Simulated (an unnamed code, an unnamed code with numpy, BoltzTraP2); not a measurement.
**MgO: polar coupling, polarons and model mobilities**

Aim: how strongly do carriers in MgO couple to the lattice, and what mobility can be expected? The cell was relaxed beforehand at this level; its volume lies 0.8 % over that of the starting entry.

Method: DFT PBEsol, scalar-relativistic, plane waves, PAW, in the unnamed code.

## (1) The starting structure

It takes space group P6_3/mmc (No. 194, hexagonal). The conventional cell has a = 3.494 Å, b = 3.494 Å, c = 4.194 Å, α = 90.00°, β = 90.00°, γ = 120.00°. Mg has 5 O at 2.02 to 2.10 Å nearest. O has 5 Mg at 2.02 to 2.10 Å nearest. Farther neighbours and most contacts between anions are not listed.

Coordinates:

```cif
data_structure
_symmetry_space_group_name_H-M 'P6_3/mmc'
_symmetry_Int_Tables_number 194
_cell_length_a 3.4940
_cell_length_b 3.4940
_cell_length_c 4.1940
_cell_angle_alpha 90.000
_cell_angle_beta 90.000
_cell_angle_gamma 120.000
_cell_volume 44.34
loop_
_atom_site_label
_atom_site_type_symbol
_atom_site_symmetry_multiplicity
_atom_site_Wyckoff_symbol
_atom_site_fract_x
_atom_site_fract_y
_atom_site_fract_z
_atom_site_occupancy
Mg1 Mg 2 c 0.66667 0.33333 0.75000 1
O1 O 2 d 0.66667 0.33333 0.25000 1
```

## (2) Tight relaxation

The runs that follow take small differences, which need a base closer to rest than an ordinary relaxation gives.

Input file input.yaml:

```yaml
crystal:
  lattice:
    - [3.4939500481, 0.0, 0.0]
    - [-1.7469750241, 3.0258495012, 0.0]
    - [0.0, 0.0, 4.1940264038]
  atoms:
    - { symbol: Mg, position: [0.6666666667, 0.3333333333, 0.75] }
    - { symbol: Mg, position: [0.3333333333, 0.6666666667, 0.25] }
    - { symbol: O, position: [0.6666666667, 0.3333333333, 0.25] }
    - { symbol: O, position: [0.3333333333, 0.6666666667, 0.75] }
kpoints:
  mp_grid: { grid: [9, 9, 6] }
hamiltonian:
  xc: pbesol
scf:
  occupations: { method: fixed }
output:
  forces: true
  stress: true
  eigenvalues: true
relax:
  adjacent_minimum: "off"
  f_tol: 0.001
  max_steps: 60
  cell: { stress_tol: 0.01 }
```

Command:

```
> dft run input.yaml --threads 2 --pin off --max-ram 5120MiB --backend cpu --events-out ev --progress --plain --runs-dir out
```

Numbers of over 12 decimals in the logs are rounded to 6 here.

The program printed:

```text
Engine: dft, aarch64-unknown-linux-gnu
Pseudopotentials: kind: paw
Pseudopotential: Mg, paw, valence charge 10, recommended cutoff 420 eV (normal), Mg.paw
Pseudopotential: O, paw, valence charge 6, recommended cutoff 420 eV (normal), O.paw
Functional definition: PBEsol
  exchange = pbesol_x
  correlation = pbesol_c
Crystal: 4 atoms, lattice volume = 44.340 Å³
[...]
cell:  # Å, volume = 44.3399 Å³
    - [3.493950, 2.886752788892614e-11, 0.0]
    - [-1.746975, 3.025850, 0.0]
    - [0.0, 0.0, 4.1940264038]
  atoms:
    - { symbol: Mg, position: [0.666667, 0.333333, 0.750000] }
    - { symbol: Mg, position: [0.333333, 0.666667, 0.25] }
    - { symbol: O, position: [0.666667, 0.333333, 0.25] }
    - { symbol: O, position: [0.333333, 0.666667, 0.750000] }
[key lines of the parts left out:]
SCF converged after 8 iterations
Free energy (F): -4951.482243 eV
Fermi energy:    6.000030 eV
P = ⅓ Tr σ = 0.0034 GPa (0.034 kbar)
```

Run time: 4.3 s. Hardware: 2 threads of Arm Neoverse N1, shared host; peak memory 0.32 GiB.

Little changed from the start: no atom moved by 0.005 Å and no cell edge by 0.1 %.

This step gave:

- free energy: -4951.4822 eV
- pressure: 0.003376 GPa
- energy per atom: -1237.8706 eV
- volume per atom: 11.08 Å³
- VBM k: 0, 0, 0
- CBM k: 0, 0, 0
- gap on the ground-state mesh: 3.275 eV
- direct gap on the ground-state mesh: 3.275 eV

## (3) Curvature at the band edges

Central differences along 13 directions give the curvature at each extremum. Two step lengths are used, which the caption names.

input.yaml, the sections that differ from step 2:

```yaml
scf:
  occupations: { method: gaussian, width: 0.01 }
  n_extra_bands: 10
output:
  eigenvalues: true
  eigenstates:
    kpoints:
      - [0.0, 0.0, 0.0]
      - [0.004448635, -0.002224318, 0.0]
      - [0.0, 0.003852631, 0.0]
      - [0.0, 0.0, 0.00534]
      - [0.00314566, 0.001151392, 0.0]
      - [0.00314566, -0.004297052, 0.0]
      - [0.00314566, -0.00157283, 0.00377595]
      - [0.00314566, -0.00157283, -0.00377595]
      [... 151 more points cut here ...]
checkpoint:
  read: start.run
  write: ck
  compress: false
  write_wavefunctions: false
  write_every: 100000
# crystal, kpoints, hamiltonian: as in step 2
# relax: removed
```

The program printed:

```text
Warning: checkpoint.read: basis.xc_grid differs: saved 2, current 1 (points along each axis for each point of the dense box; where the key is left out runs that use forces, runs that use the stress, dielectric runs by a finite field, finite-displacement phonons, runs of phonons.displacement_patterns under a GGA or a meta-GGA, phonons by method: dfpt, dielectric runs by the response, runs on support functions, runs on [...]
[...]
--- Band table (eV; the first three rows and the last of 48) ---
  k-point 0: bands = [... 12 lower, 4.2727, 5.1980, 5.1980, 6.0002, 9.2747, 15.3161, 18.0235, 18.3882, ... 6 higher]
  k-point 1: bands = [... 12 lower, 4.3294, 5.1312, 5.1312, 5.4822, 9.8282, 14.8064, 18.2916, 18.2916, ... 6 higher]
  k-point 2: bands = [... 12 lower, 4.4896, 4.4945, 4.9525, 4.9525, 10.9797, 13.6579, 18.3127, 18.3127, ... 6 higher]
  k-point 47: bands = [... 12 lower, 3.5136, 3.5136, 5.6206, 5.6206, 13.9784, 13.9784, 16.6866, 16.6866, ... 6 higher]
[key lines of the parts left out:]
SCF converged after 2 iterations
Free energy (F): -4951.481941 eV
Fermi energy:    7.637425 eV
```

Wall time 6.3 s (2 threads); peak memory 0.31 GiB.

Numbers from this step:

| Property | Result |
| --- | --- |
| free energy | -4951.4819 eV |
| energy per atom | -1237.8705 eV |
| gap | 3.275 eV |
| least direct gap at the extrema | 3.275 eV |

Principal masses from central differences at 0.008 and 0.03 1/Å; none where several bands meet, where no mass tensor could be fitted or where the gap at the point is too small for a parabola. Band extrema:

| band | point | k1 | k2 | k3 | valleys in the zone | degeneracy | E - E_VBM (eV) | direct gap there (eV) | m1 (m_e) | m2 (m_e) | m3 (m_e) | DOS mass of one valley (m_e) | conductivity mass (m_e) | non-parabolicity (1/eV) |
| --- | --- | --- | --- | --- | --- | --- | --- | --- | --- | --- | --- | --- | --- | --- |
| conduction | Γ | 0 | 0 | 0 | 1 | 1 | 3.275 | 3.275 | 0.334 | 0.334 | 0.367 | 0.345 | 0.345 | - |
| valence | Γ | 0 | 0 | 0 | 1 | 1 | 0 | 3.275 | 0.388 | 2.04 | 2.04 | 1.17 | 0.843 | - |
| valence | H | 0.3333 | 0.3333 | -0.5 | 2 | 2 | -0.3796 | 8.358 | - | - | - | - | - | - |

The refined gap is 3.275 eV, within a few meV of the value on the ground-state mesh.

## (4) Deformation potentials

Levels of different cells share no zero. Differences between bands need none; single edges are taken against the potential at the nuclei and a deep semicore band.

This step: DFT PBEsol, scalar-relativistic, plane waves, PAW (unnamed code with numpy post-processing).

This step gave:

| Quantity | Value |
| --- | --- |
| conduction volume potential | -1.525 eV, from the deepest semicore band |
| valence volume potential | 3.45 eV, from the deepest semicore band |
| longitudinal constants | 182.5, 182.5, 258.5 GPa, along x, y and z of the run's Cartesian frame, ions relaxed |
| modulus for uniform scaling (Voigt) | 130.5 GPa |
| bulk modulus | 130.2 GPa |
| volume deformation potential of the gap | -4.975 eV, dE_gap/dlnV |
| pressure coefficient of the gap | 37.7 meV/GPa |

Central differences at +-0.005; hydro per unit volume strain; mean over a degenerate set; potential at the nuclei: smooth potential under a Gaussian of 0.2 Å, mean over atoms; neither reference gives absolute potentials. Deformation, by row:

| strain | band | point | kx (Å⁻¹) | ky (Å⁻¹) | kz (Å⁻¹) | dE/d(strain), from the electrostatic potential at the nuclei (eV) | the same from the deepest semicore band (eV) | lowest branch less the mean (eV) | highest branch less the mean (eV) |
| --- | --- | --- | --- | --- | --- | --- | --- | --- | --- |
| hydro | conduction | Γ | 0 | 0 | 0 | -3.445 | -1.525 | - | - |
| hydro | valence | Γ | 0 | 0 | 0 | 1.531 | 3.45 | - | - |
| xx | conduction | Γ | 0 | 0 | 0 | -3.745 | -1.791 | - | - |
| xx | valence | Γ | 0 | 0 | 0 | 0.616 | 2.57 | - | - |
| zz | conduction | Γ | 0 | 0 | 0 | -2.852 | -0.996 | - | - |
| zz | valence | Γ | 0 | 0 | 0 | 3.349 | 5.206 | - | - |

One per cent more volume, by uniform scaling, moves the gap of 3.27 eV by -50 meV.

## (5) Linear response at Γ

The response to fields and displacements at Γ gives ε∞, the Born charges and the optical modes.

This step: DFT PBEsol, scalar-relativistic, plane waves, PAW (unnamed code).

input.yaml, the sections that differ from step 3:

```yaml
scf:
  occupations: { method: fixed }
output:
  eigenvalues: true
phonons:
  method: dfpt
  dielectric: true
  rigid_motions: translations
# crystal, kpoints, hamiltonian: as in step 3
# checkpoint: removed
```

The program printed:

```text
[...]
Crystal: 4 atoms, lattice volume = 44.340 Å³
Basis set: ecut = 420 eV, 837 PW (Γ), exchange–correlation on 48×48×60 points (8 copies of the dense FFT grid, shifted against one another)
Bands: 20, of which v1, the nominal top of the filled ones, is band 16 counted from 1 (15 counted from 0)
Symmetry: 24 space group operations
k-points: 140 of 486 (irreducible under 2 space group operations, time reversal used)
[...]
optical modes at Γ + LO–TO along q̂ = [1.0000, 0.0000, 0.0000]:
      ω (cm⁻¹)  modes    IR ((D/Å)²/amu)
[...]
optical modes at Γ + LO–TO along q̂ = [0.0000, 1.0000, 0.0000]:
      ω (cm⁻¹)  modes    IR ((D/Å)²/amu)
[...]
optical modes at Γ + LO–TO along q̂ = [0.0000, 0.0000, 1.0000]:
      ω (cm⁻¹)  modes    IR ((D/Å)²/amu)
[...]
491.06      2            30.0894
        499.35      2             0.0000
        532.15      1             0.0000
        665.08      1            19.3766
[key lines of the parts left out:]
SCF converged after 8 iterations
Free energy (F): -4951.482243 eV
Fermi energy:    6.000031 eV
```

Run time: 2 min. Hardware: 2 threads; peak memory 0.84 GiB.

Numbers from this step:

- free energy: -4951.4822 eV
- energy per atom: -1237.8706 eV
- point group: 6/mmm

ε∞:

```
3.05 0.00 0.00
0.00 3.05 0.00
0.00 0.00 3.07
```

ε₀ (ions relaxed, fixed cell):

```
6.05 0.00 0.00
0.00 6.05 0.00
0.00 0.00 9.77
```

Born charge (rows field, columns displacement) (e), principal values of the symmetric part by kind of site:

| atom | atoms with these values | low | middle | high | mean |
| --- | --- | --- | --- | --- | --- |
| Mg1 | 2 | 1.77 | 1.77 | 2.01 | 1.85 |
| O3 | 2 | -2.01 | -1.77 | -1.77 | -1.85 |

In full for Mg1:

```
1.77 0.00 0.00
0.00 1.77 0.00
0.00 0.00 2.01
```

Transverse modes. Infrared lines, with heights relative to the strongest:

| position (cm⁻¹) | label | IR intensity ((D/A)^2/amu), degenerate modes summed, relative |
| --- | --- | --- |
| 289 | E2g | 0.0 |
| 373 | A2u | 64 |
| 405 | B1g | 0.0 |
| 491 | E1u | 100 |
| 499 | E2g | 0.0 |
| 532 | B1g | 0.0 |

No LO-TO term; unit eigenvectors of the mass-weighted matrix. Modes at Γ, with each element's share of the kinetic energy:

| mode | frequency (cm⁻¹) | symmetry | Mg % | O % |
| --- | --- | --- | --- | --- |
| 1 | 0.0 | - | 60 | 40 |
| 2 | 0.0 | - | 60 | 40 |
| 3 | 0.0 | - | 60 | 40 |
| 4 | 288.7 | E2g | 74 | 26 |
| 5 | 288.7 | E2g | 74 | 26 |
| 6 | 373.0 | A2u | 40 | 60 |
| 7 | 405.1 | B1g | 99 | 1 |
| 8 | 491.1 | E1u | 40 | 60 |
| 9 | 491.1 | E1u | 40 | 60 |
| 10 | 499.3 | E2g | 26 | 74 |
| 11 | 499.3 | E2g | 26 | 74 |
| 12 | 532.2 | B1g | 1 | 99 |

Displacements in mode 5 (288.7 cm⁻¹), the largest set to 1:
```
Mg1 -1.00  0.00  0.00
Mg2  1.00  0.00  0.00
O3   0.74  0.00  0.00
O4  -0.74  0.00  0.00
```

Displacements in mode 7 (405.1 cm⁻¹), the largest set to 1:
```
Mg1  0.00  0.00 -1.00
Mg2  0.00  0.00  1.00
O3   0.00  0.00 -0.10
O4   0.00  0.00  0.10
```

The ions raise the dielectric constant from 3.06 to 7.29, as means over the axes. At Γ itself the modes leave out the LO-TO term; with it the longitudinal polar modes lie above their transverse partners.

## (6) Models fed with these numbers

The masses and dielectric data now enter closed formulas: Feynman's polaron for polar coupling, and, with the potentials and the stiffness, relaxation times for acoustic, polar and impurity scattering.

This step: DFT PBEsol, scalar-relativistic, plane waves, PAW (unnamed code with numpy post-processing).

Numbers from this step:

- electron hydrogenic level: 88.2 meV, effective-mass donor or acceptor, conductivity mass and static constant
- electron bohr radius: 11.2 Å
- Fröhlich estimate of the gap shift: -341 meV, zero-point, weak-coupling estimate

Parabolic valleys; elastic rates added, polar scattering with in-scattering (Rode's ladder). Electrons at 300 K, model:

| n = N_ionised (cm^-3) | mobility (cm²/Vs) | \|S\| (uV/K) | conductivity (S/cm) | power factor (uW/cm K²) |
| --- | --- | --- | --- | --- |
| 1.00e15 | 376 | 910 | 0.0603 | 0.0499 |
| 1.00e16 | 360 | 714 | 0.577 | 0.294 |
| 1.00e17 | 295 | 523 | 4.73 | 1.29 |
| 1.00e18 | 175 | 334 | 28.1 | 3.13 |
| 1.00e19 | 91.6 | 145 | 147 | 3.08 |
| 1.00e20 | 62.3 | 45 | 998 | 2.02 |

Parabolic valleys; elastic rates added, polar scattering with in-scattering (Rode's ladder). Holes at 300 K, model:

| n = N_ionised (cm^-3) | mobility (cm²/Vs) | \|S\| (uV/K) | conductivity (S/cm) | power factor (uW/cm K²) |
| --- | --- | --- | --- | --- |
| 1.00e15 | 76.3 | 1066 | 0.0122 | 0.0139 |
| 1.00e16 | 75.1 | 869 | 0.12 | 0.0909 |
| 1.00e17 | 68.8 | 675 | 1.1 | 0.502 |
| 1.00e18 | 49.9 | 486 | 8 | 1.89 |
| 1.00e19 | 28.5 | 294 | 45.6 | 3.93 |
| 1.00e20 | 17 | 112 | 273 | 3.44 |

Isotropic Froehlich model, one effective LO mode; binding, v, w, mass and radius near 0 K, while the mobility takes v and w at 300 K. Polarons, by row:

| carrier | Froehlich alpha | alpha hw (meV) | Feynman binding energy (meV) | v | w | model mass v²/w² (band masses) | radius (Å) | Hellwarth mobility at 300 K (cm²/Vs) |
| --- | --- | --- | --- | --- | --- | --- | --- | --- |
| electron | 1.41 | 120 | 123 | 3.11 | 2.76 | 1.27 | 24.2 | 101 |
| hole | 2.61 | 221 | 230 | 3.3 | 2.57 | 1.65 | 9.4 | 16.5 |

300 K, model. Table of mobility by carriers; values in cm²/Vs:

| carriers (cm^-3) | electron, mobility | hole, mobility |
| --- | --- | --- |
| 1.0e15 | 376 | 76.3 |
| 1.0e16 | 360 | 75.1 |
| 1.0e17 | 295 | 68.8 |
| 1.0e18 | 175 | 49.9 |
| 1.0e19 | 91.6 | 28.5 |
| 1.0e20 | 62.3 | 17 |

Models at n = N_ionised = 1e16 cm^-3; no intervalley or optical deformation scattering. The electron mobility by temperature; values in cm²/Vs:

| temperature (K) | Hellwarth polaron | acoustic | polar optical | impurity | total |
| --- | --- | --- | --- | --- | --- |
| 100 | 27700 | 4.0e5 | 3.0e5 | 6100 | 5660 |
| 150 | 1510 | 2.2e5 | 11500 | 9590 | 4350 |
| 200 | 377 | 1.4e5 | 2210 | 13400 | 1670 |
| 300 | 101 | 77600 | 381 | 21800 | 360 |
| 400 | 53.8 | 50400 | 147 | 31000 | 144 |
| 500 | 37.3 | 36100 | 81.3 | 40900 | 80.3 |
| 700 | 24.8 | 21800 | 41.2 | 62600 | 40.9 |

Models at n = N_ionised = 1e16 cm^-3; no intervalley or optical deformation scattering. Table of hole mobility by temperature; values in cm²/Vs:

| temperature (K) | Hellwarth polaron | acoustic | polar optical | impurity | total |
| --- | --- | --- | --- | --- | --- |
| 100 | 4610 | 5190 | 65600 | 3670 | 1560 |
| 150 | 250 | 2830 | 2550 | 5940 | 892 |
| 200 | 62.1 | 1840 | 488 | 8440 | 337 |
| 300 | 16.5 | 1000 | 84.3 | 14000 | 75.1 |
| 400 | 8.84 | 649 | 32.6 | 20100 | 30.6 |
| 500 | 6.18 | 465 | 18 | 26800 | 17.2 |
| 700 | 4.18 | 281 | 9.1 | 41400 | 8.79 |

Formulas: α = (e²/4πε₀ħ)(1/ε∞ − 1/ε₀)√(m/2ħω) with the density-of-states mass of one valley; Feynman's variational v and w at temperature (Ōsaka), with Hellwarth's mobility on the conductivity mass; acoustic rate ∝ D² kT g(E)/C; Brooks–Herring impurities; elastic rates added at each energy, and the polar term solved with its in-scattering on Rode's ladder of energies E ± ħω; hydrogenic level 13.6 eV · m/ε₀² on the conductivity mass. The relaxation-time rows were computed again from the same inputs, since a first pass had left out the in-scattering and read low.

The models took:

| Property | Result |
| --- | --- |
| masses from | DFT PBEsol, scalar-relativistic, plane waves, PAW  |
| coupling from | DFT PBEsol, scalar-relativistic, plane waves, PAW  |
| ε∞ | 3.057  |
| ε static | 7.29  |
| LO energy | 84.67 meV, effective (Hellwarth-Biaggio B) |
| longitudinal modulus | 207.8 GPa |
| potential reference | deepest semicore band  |
| electron DOS mass | 0.345 m_e, one valley and band |
| electron conductivity mass | 0.345 m_e |
| electron valleys or bands | 1  |
| electron deformation potential | 1.53 eV (0.5 at least) |
| hole DOS mass | 1.17 m_e, one valley and band |
| hole conductivity mass | 0.843 m_e |
| hole valleys or bands | 1  |
| hole deformation potential | 3.45 eV (0.5 at least) |

## (7) Results

```yaml
electron_polaron: α = 1.41, binding 123 meV, Hellwarth mobility (polar modes) 101 cm²/Vs at 300 K
hole_polaron: α = 2.61, binding 230 meV, Hellwarth mobility (polar modes) 16.5 cm²/Vs at 300 K
electron_mobility_model_300_k_1e17_cm_minus3: 295 cm²/Vs
hole_mobility_model_300_k_1e17_cm_minus3: 68.8 cm²/Vs
electron_hydrogenic_level: 88.2 meV, effective-mass donor or acceptor, conductivity mass and static constant
electron_bohr_radius: 11.2 Å
froehlich_estimate_of_the_gap_shift: -341 meV, zero-point, weak-coupling estimate
```

The relaxation-time mobilities include in-scattering, computed again from the inputs after a first pass without it. Both carriers couple with intermediate strength, and form large polarons of raised mass. The continuum model cannot tell whether a carrier traps itself on a few atoms, as holes do in many halides and oxides. Two models stand side by side: the polaron model dresses the carrier and counts polar modes alone, while the relaxation-time model keeps the bare mass and adds acoustic and impurity scattering, so their mobilities need not agree. Hellwarth's formula also reads low where kT is well under the phonon energy, by about 3kT/2ħω. For electrons at 300 K and 1e16 cm⁻³ the polar optical scattering limits the model's mobility. For holes at 300 K and 1e16 cm⁻³ the polar optical scattering limits the model's mobility. The masses differ strongly by direction, which one averaged mobility hides. These are closed-form models on parabolic, isotropic bands, good for trends. They leave out intervalley, optical deformation and piezoelectric scattering, so where polar coupling is weak the mobilities can be several times too high, for holes up to ten times. Semilocal functionals usually give gaps that are too small, and light masses that are too light along with them. Heavy hole masses rest on level differences of a few meV, which the changing plane-wave count disturbs at this cutoff; they can be off by a quarter.

[Launcher and loader lines and one remark on files are left out of these logs.]

[Logs are printed without paths, hosts, clocks, repeated set-up lines and the standing remarks that a program may print on its own settings, such as how far it seeks lower states.]

[Hosts, paths, dates, database ids (printed as entryN), source tags and the programs' standing remarks are cut or masked in the printed files.]
